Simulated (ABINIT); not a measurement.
# CsI (Pm-3m): G0W0 with ABINIT, start to end, part 2 of 2

Aim: the G0W0 gap of CsI (Pm-3m) on PBE, step by step.

ABINIT 10.8.3; PBE and many-body steps on it, plane waves. Known limits of the many-body steps: not at the basis limit; no spin-orbit coupling.

So far. Step 2 (Ground state): The gap is indirect, with the least direct gap 0.09 eV higher. Step 3 (Empty states on the mesh, 4×4×4 mesh, 281 bands): On this mesh the gap is 3.883 eV.

### Step 4. Screening, 4×4×4 mesh, 257 bands, screening to 163.3 eV

The RPA dielectric matrix is built and inverted for each q.

This step: RPA screening on PBE, plane waves, norm-conserving pseudopotentials.

File run.abi:

```
acell 3*1.0 Angstrom
rprim 
  4.566700000000 0.000000000000 0.000000000000
  0.000000000000 4.566700000000 0.000000000000
  0.000000000000 0.000000000000 4.566700000000
ntypat 2
znucl 55 53
natom 2
typat 1 2
xred 
  0.000000000000 0.000000000000 0.000000000000
  0.500000000000 0.500000000000 0.500000000000
pp_dirpath "pseudos"
pseudos "Cs.upf, I.upf"
ecut 31
ngkpt 4 4 4
nshiftk 1
shiftk 0 0 0
kptopt 1
chksymbreak 0
istwfk *1
occopt 1
irdwfk 1
optdriver 3
nband 257
ecuteps 6
inclvkb 2
awtr 1
symchi 1
indata_prefix "in"
outdata_prefix "out"
tmpdata_prefix "tmp"
```

On the command line:

```bash
$ OMP_NUM_THREADS=1 mpirun -n 4 abinit run.abi > log
```

Numbers of over 12 decimals in the logs are rounded to 6 here.

The program printed:

```text
.Version 10.8.3 of ABINIT. v10.8.2 released Aug 2026.

 Symmetries : space group Pm -3 m (#221); Bravais cP (primitive cubic)
[... echo of the input left out ...]
== DATASET  1 ==================================================================
-   mpi_nproc: 4, omp_nthreads: 1 (-1 if OMP is not activated)

--- !DatasetInfo
iteration_state: {dtset: 1, }
dimensions: {natom: 2, nkpt: 10, mband: 257, nsppol: 1, nspinor: 1, nspden: 1, mpw: 5400, }
cutoff_energies: {ecut:  31.0, pawecutdg:  -1.0, }
electrons: {nelect:   1.60000000E+01, charge:   0.00000000E+00, occopt:   1.00000000E+00, tsmear:   1.00000000E-02, }

 SCREENING: Calculation of the susceptibility and dielectric matrices

 Based on a program developped by R.W. Godby, V. Olevano, G. Onida, and L. Reining.
 Incorporated in ABINIT by V. Olevano, G.-M. Rignanese, and M. Torrent.
.Using double precision arithmetic ; gwpc =  8

[... cell and pseudopotentials left out ...]
--------------------------------------------------------------------------------

 ==== K-mesh for the wavefunctions ====
 Number of points in the irreducible wedge :    10
[... list of points left out ...]
 Together with 48 symmetry operations and time-reversal symmetry
 yields    64 points in the full Brillouin Zone.

 ==== Q-mesh for the screening function ====
 Number of points in the irreducible wedge :    10
[... list of points left out ...]
 Together with 48 symmetry operations and time-reversal symmetry
 yields    64 points in the full Brillouin Zone.

 setmesh: FFT mesh size selected  =    32x   32x   32
          total number of points  =        32768

 vcoul_init : cutoff-mode = AUXILIARY_FUNCTION
 q-points for optical limit:   1
     1)      0.000010    0.000020    0.000030

- screening: taking advantage of time-reversal symmetry
- Maximum band index for partially occupied states nbvw = 8
- Remaining bands to be divided among processors   nbcw = 249
- Number of bands treated by each node ~62

 Number of electrons calculated from density =   16.0000; Expected =   16.0000
 average of density, n =  0.024895
 r_s =    2.1245
 omega_plasma =   15.2200 [eV]

 calculating chi0 at frequencies [eV] :
  1    0.000000E+00    0.000000E+00
  2    0.000000E+00    1.521996E+01

--------------------------------------------------------------------------------
  q-point number  1        q = ( 0.000000, 0.000000, 0.000000) [r.l.u.]
--------------------------------------------------------------------------------
[... chi0 elements left out ...]
 For q-point:  0.000010 0.000020 0.000030
  dielectric constant =   3.1233
  dielectric constant without local fields =   3.8027

  Average fulfillment of the sum rule on Im[epsilon] for q-point    1 :    100.03  [%]
[... wings left out ...]
  q-point number  2        q = ( 0.250000, 0.000000, 0.000000) [r.l.u.]
--------------------------------------------------------------------------------
[... chi0 elements left out ...]
  Average fulfillment of the sum rule on Im[epsilon] for q-point    2 :    107.24  [%]

 [... 8 further q-points ...]
```

Elapsed: 2.2 min, on 4 MPI ranks of Arm Neoverse V1, shared host; peak memory 2.1 GiB.

This step gave:

```yaml
eps_infinity_with_local_fields_on_this_mesh_along_the_program_s_q_direction: 3.123
the_same_without_local_fields: 3.803
plasma_frequency: 15.22 eV
plane_waves_in_the_screening_matrix: 461
```

Local fields lower ε∞ by 18 %.

### Step 5. Self-energy, 4×4×4 mesh, 257 bands, screening to 163.3 eV

The self-energy is evaluated for the states that the input lists, and the levels follow from it, in one-shot runs by the linearised quasiparticle equation.

This step: G0W0 on PBE, plane waves, norm-conserving pseudopotentials.

Changes to run.abi since step 4:

```diff
@@ -23,8 +23,17 @@
 irdwfk 1
-optdriver 3
+optdriver 4
 nband 257
+gwcalctyp 0
+ecutsigx 31
+symsigma 1
+nkptgw 2
+kptgw 
+  0.5000000000 0.5000000000 0.0000000000
+  0.0000000000 0.0000000000 0.0000000000
+bdgw 
+  6 10
+  6 11
 ecuteps 6
-inclvkb 2
-awtr 1
-symchi 1
+irdscr 1
+ppmodel 1
 indata_prefix "in"
```

The program printed:

```text
.Version 10.8.3 of ABINIT. v10.8.2 released Aug 2026.

 Symmetries : space group Pm -3 m (#221); Bravais cP (primitive cubic)
[... echo of the input left out ...]
== DATASET  1 ==================================================================
-   mpi_nproc: 4, omp_nthreads: 1 (-1 if OMP is not activated)

--- !DatasetInfo
iteration_state: {dtset: 1, }
dimensions: {natom: 2, nkpt: 10, mband: 257, nsppol: 1, nspinor: 1, nspden: 1, mpw: 5400, }
cutoff_energies: {ecut:  31.0, pawecutdg:  -1.0, }
electrons: {nelect:   1.60000000E+01, charge:   0.00000000E+00, occopt:   1.00000000E+00, tsmear:   1.00000000E-02, }

 SIGMA: Calculation of the GW corrections

 Based on a program developped by R.W. Godby, V. Olevano, G. Onida, and L. Reining.
 Incorporated in ABINIT by V. Olevano, G.-M. Rignanese, and M. Torrent.
.Using double precision arithmetic ; gwpc =  8

[... cell and pseudopotentials left out ...]
--------------------------------------------------------------------------------

 ==== K-mesh for the wavefunctions ====
 Number of points in the irreducible wedge :    10
[... list of points left out ...]
 Together with 48 symmetry operations and time-reversal symmetry
 yields    64 points in the full Brillouin Zone.

 ==== Q-mesh for screening function ====
 Number of points in the irreducible wedge :    10
[... list of points left out ...]
 Together with 48 symmetry operations and time-reversal symmetry
 yields    64 points in the full Brillouin Zone.

 vcoul_init : cutoff-mode = AUXILIARY_FUNCTION
 q-points for optical limit:   1
     1)      0.000010    0.000020    0.000030
 setmesh: FFT mesh size selected  =    45x   45x   45
          total number of points  =        91125

 Number of electrons calculated from density =   16.0000; Expected =   16.0000
 average of density, n =  0.024895
 r_s =    2.1245
 omega_plasma =   15.2200 [eV]

 === KS Band Gaps ===
  >>>> For spin  1
   Minimum direct gap =   3.9685 [eV], located at k-point      :   0.0000  0.0000  0.0000
   Fundamental gap    =   3.8826 [eV], Top of valence bands at :   0.5000  0.5000  0.0000
                                       Bottom of conduction at :   0.0000  0.0000  0.0000
 SIGMA fundamental parameters:
 PLASMON POLE MODEL  1
 number of plane-waves for SigmaX                 5257
 number of plane-waves for SigmaC and W            461
 number of plane-waves for wavefunctions          5257
 number of bands                                   257
 number of independent spin polarizations            1
 number of spinorial components                      1
 number of k-points in IBZ                          10
 number of q-points in IBZ                          10
 number of symmetry operations                      48
 number of k-points in BZ                           64
 number of q-points in BZ                           64
 number of frequencies for dSigma/dE                 9
 frequency step for dSigma/dE [eV]                0.25
 number of omega for Sigma on real axis              0
 max omega for Sigma on real axis  [eV]           0.00
 zcut for avoiding poles [eV]                     0.10

 EPSILON^-1 parameters (SCR file):
 dimension of the eps^-1 matrix on file            461
 dimension of the eps^-1 matrix used               461
 number of plane-waves for wavefunctions          5257
 number of bands                                   257
 number of q-points in IBZ                          10
 number of frequencies                               2
 number of real frequencies                          1
 number of imag frequencies                          1

 matrix elements of self-energy operator (all in [eV])

 Perturbative Calculation

--- !SelfEnergy_ee
iteration_state: {dtset: 1, }
kpoint     : [   0.500,    0.500,    0.000, ]
spin       : 1
KS_gap     :    4.255
QP_gap     :    6.091
Delta_QP_KS:    1.836
data: !SigmaeeData |
     Band     E0 <VxcDFT>   SigX SigC(E0)      Z dSigC/dE  Sig(E)    E-E0       E
        6   0.521 -10.693 -14.016   1.448   0.796  -0.256 -12.185  -1.492  -0.972
        7   0.521 -10.693 -14.016   1.448   0.796  -0.256 -12.185  -1.492  -0.972
        8   1.377 -11.175 -14.175   1.273   0.800  -0.250 -12.557  -1.382  -0.006
        9   5.632  -6.875  -3.183  -3.153   0.841  -0.189  -6.421   0.454   6.085
       10   6.310  -7.494  -3.617  -3.195   0.838  -0.193  -6.923   0.572   6.882

--- !SelfEnergy_ee
iteration_state: {dtset: 1, }
kpoint     : [   0.000,    0.000,    0.000, ]
spin       : 1
KS_gap     :    3.968
QP_gap     :    5.782
Delta_QP_KS:    1.813
data: !SigmaeeData |
     Band     E0 <VxcDFT>   SigX SigC(E0)      Z dSigC/dE  Sig(E)    E-E0       E
        6   1.291 -11.162 -14.184   1.281   0.801  -0.249 -12.556  -1.394  -0.103
        7   1.291 -11.162 -14.184   1.281   0.801  -0.249 -12.556  -1.394  -0.103
        8   1.291 -11.162 -14.184   1.281   0.801  -0.249 -12.556  -1.394  -0.103
        9   5.259  -6.867  -3.168  -3.202   0.844  -0.185  -6.448   0.419   5.678
       10   5.570  -6.929  -3.251  -3.109   0.840  -0.191  -6.451   0.478   6.048
       11   5.570  -6.929  -3.251  -3.109   0.840  -0.191  -6.451   0.478   6.048

== END DATASET(S) ==============================================================
================================================================================

 -outvars: echo values of variables after computation  --------
           etotal      0.0000000000E+00
            nband         257
             nkpt          10
          spgroup         221
 [... the other variables as echoed above ...]

 Calculation completed.
```

It took 99 s on 4 MPI ranks; peak memory 2.4 GiB; 6.6 min of CPU time.

Numbers from this step:

```yaml
g0w0_gap_on_the_points_computed: 5.684 eV
starting_gap_on_the_mesh: 3.883 eV
k_of_the_valence_top: 0.5, 0.5, 0
k_of_the_conduction_bottom: 0, 0, 0
z_at_the_valence_top: 0.8
z_at_the_conduction_bottom: 0.844
least_direct_g0w0_gap_on_the_computed_points: 5.781 eV
```

The gap on the mesh goes from 3.88 eV to 5.68 eV, a correction of +1.80 eV.

Limits: finite bands, cutoff and mesh; no spin-orbit coupling. v1 is the top filled band, c1 the lowest empty one. Levels before and after the correction, in eV, zero at the valence-band top of each column:

|  | conduction bottom | valence top |
| --- | --- | --- |
| Kohn-Sham | 3.88 | 0.00 |
| G0W0 | 5.68 | 0.00 |

|  | level | energy (eV) |
| --- | --- | --- |
| Kohn-Sham | (0.5 0.5 0) v3-v2 | -0.856 |
| Kohn-Sham | (0.5 0.5 0) v1 | 0.000 |
| Kohn-Sham | (0.5 0.5 0) c1 | 4.255 |
| Kohn-Sham | (0.5 0.5 0) c2 | 4.933 |
| Kohn-Sham | Γ v3-v1 | -0.086 |
| Kohn-Sham | Γ c1 | 3.883 |
| Kohn-Sham | Γ c2-c3 | 4.194 |
| G0W0 | (0.5 0.5 0) v3-v2 | -0.966 |
| G0W0 | (0.5 0.5 0) v1 | 0.000 |
| G0W0 | (0.5 0.5 0) c1 | 6.091 |
| G0W0 | (0.5 0.5 0) c2 | 6.888 |
| G0W0 | Γ v3-v1 | -0.097 |
| G0W0 | Γ c1 | 5.684 |
| G0W0 | Γ c2-c3 | 6.054 |

### Step 6. Where the time went

Times are wall times on 4 MPI ranks of Arm Neoverse V1, shared host, good to a factor of about two.

| step | time | share | memory (GiB) |
| --- | --- | --- | --- |
| ground state | 11 s | 2 % | 0.32 |
| empty states on the mesh | 4 min | 50 % | 0.57 |
| screening | 2.2 min | 27 % | 2.1 |
| self-energy | 99 s | 21 % | 2.4 |

### Step 7. Outcome

- PBE gap: 3.88 eV, indirect
- G0W0 gap on the mesh: 5.68 eV
- GW settings: 4×4×4 mesh, 257 bands, screening to 163.3 eV, Godby-Needs plasmon pole
- known limits: not at the basis limit; no spin-orbit coupling

G0W0 moves the gap on the mesh from 3.88 eV to 5.68 eV (+1.80 eV), with Z of 0.80 and 0.84 at the edges. Local fields lower the RPA ε∞ on this mesh from 3.80 to 3.12. Only 2 of the mesh's irreducible points were corrected, so a valley elsewhere could overtake. The dearest step here is «empty states on the mesh». Bands and cutoff are finite, so the gap is not at the basis limit. The miss can reach some tenths of an eV and take either sign; the mesh is an error of its own. In the G0W0 run levels were corrected at 2 k points alone, so a gap called «on the mesh» is the least over those, and an edge elsewhere would be missed. The many-body steps are scalar-relativistic: spin-orbit coupling is not in them.

[Paths, hosts, dates, memory and timing lines, banners, echoed tables and standing remarks are left out of the program output.]

[Logs are printed without paths, hosts, clocks, repeated set-up lines and the standing remarks that a program may print on its own settings, such as how far it seeks lower states.]

[Runs of the session that timed out or met a known fault of the program may be left out.]

[Hosts, paths, dates, database ids (printed as entryN), source tags and the programs' standing remarks are cut or masked in the printed files.]

[G0W0 gaps are taken among the corrected bands and points alone; a level outside them can change the order at an edge.]

[Where the unnamed code stands beside ABINIT at settings called matched, ABINIT's density can come from a denser mesh and the files from another edition; pairs whose starting gaps differed by over 0.03 eV were left out, so agreement reads better than it is.]
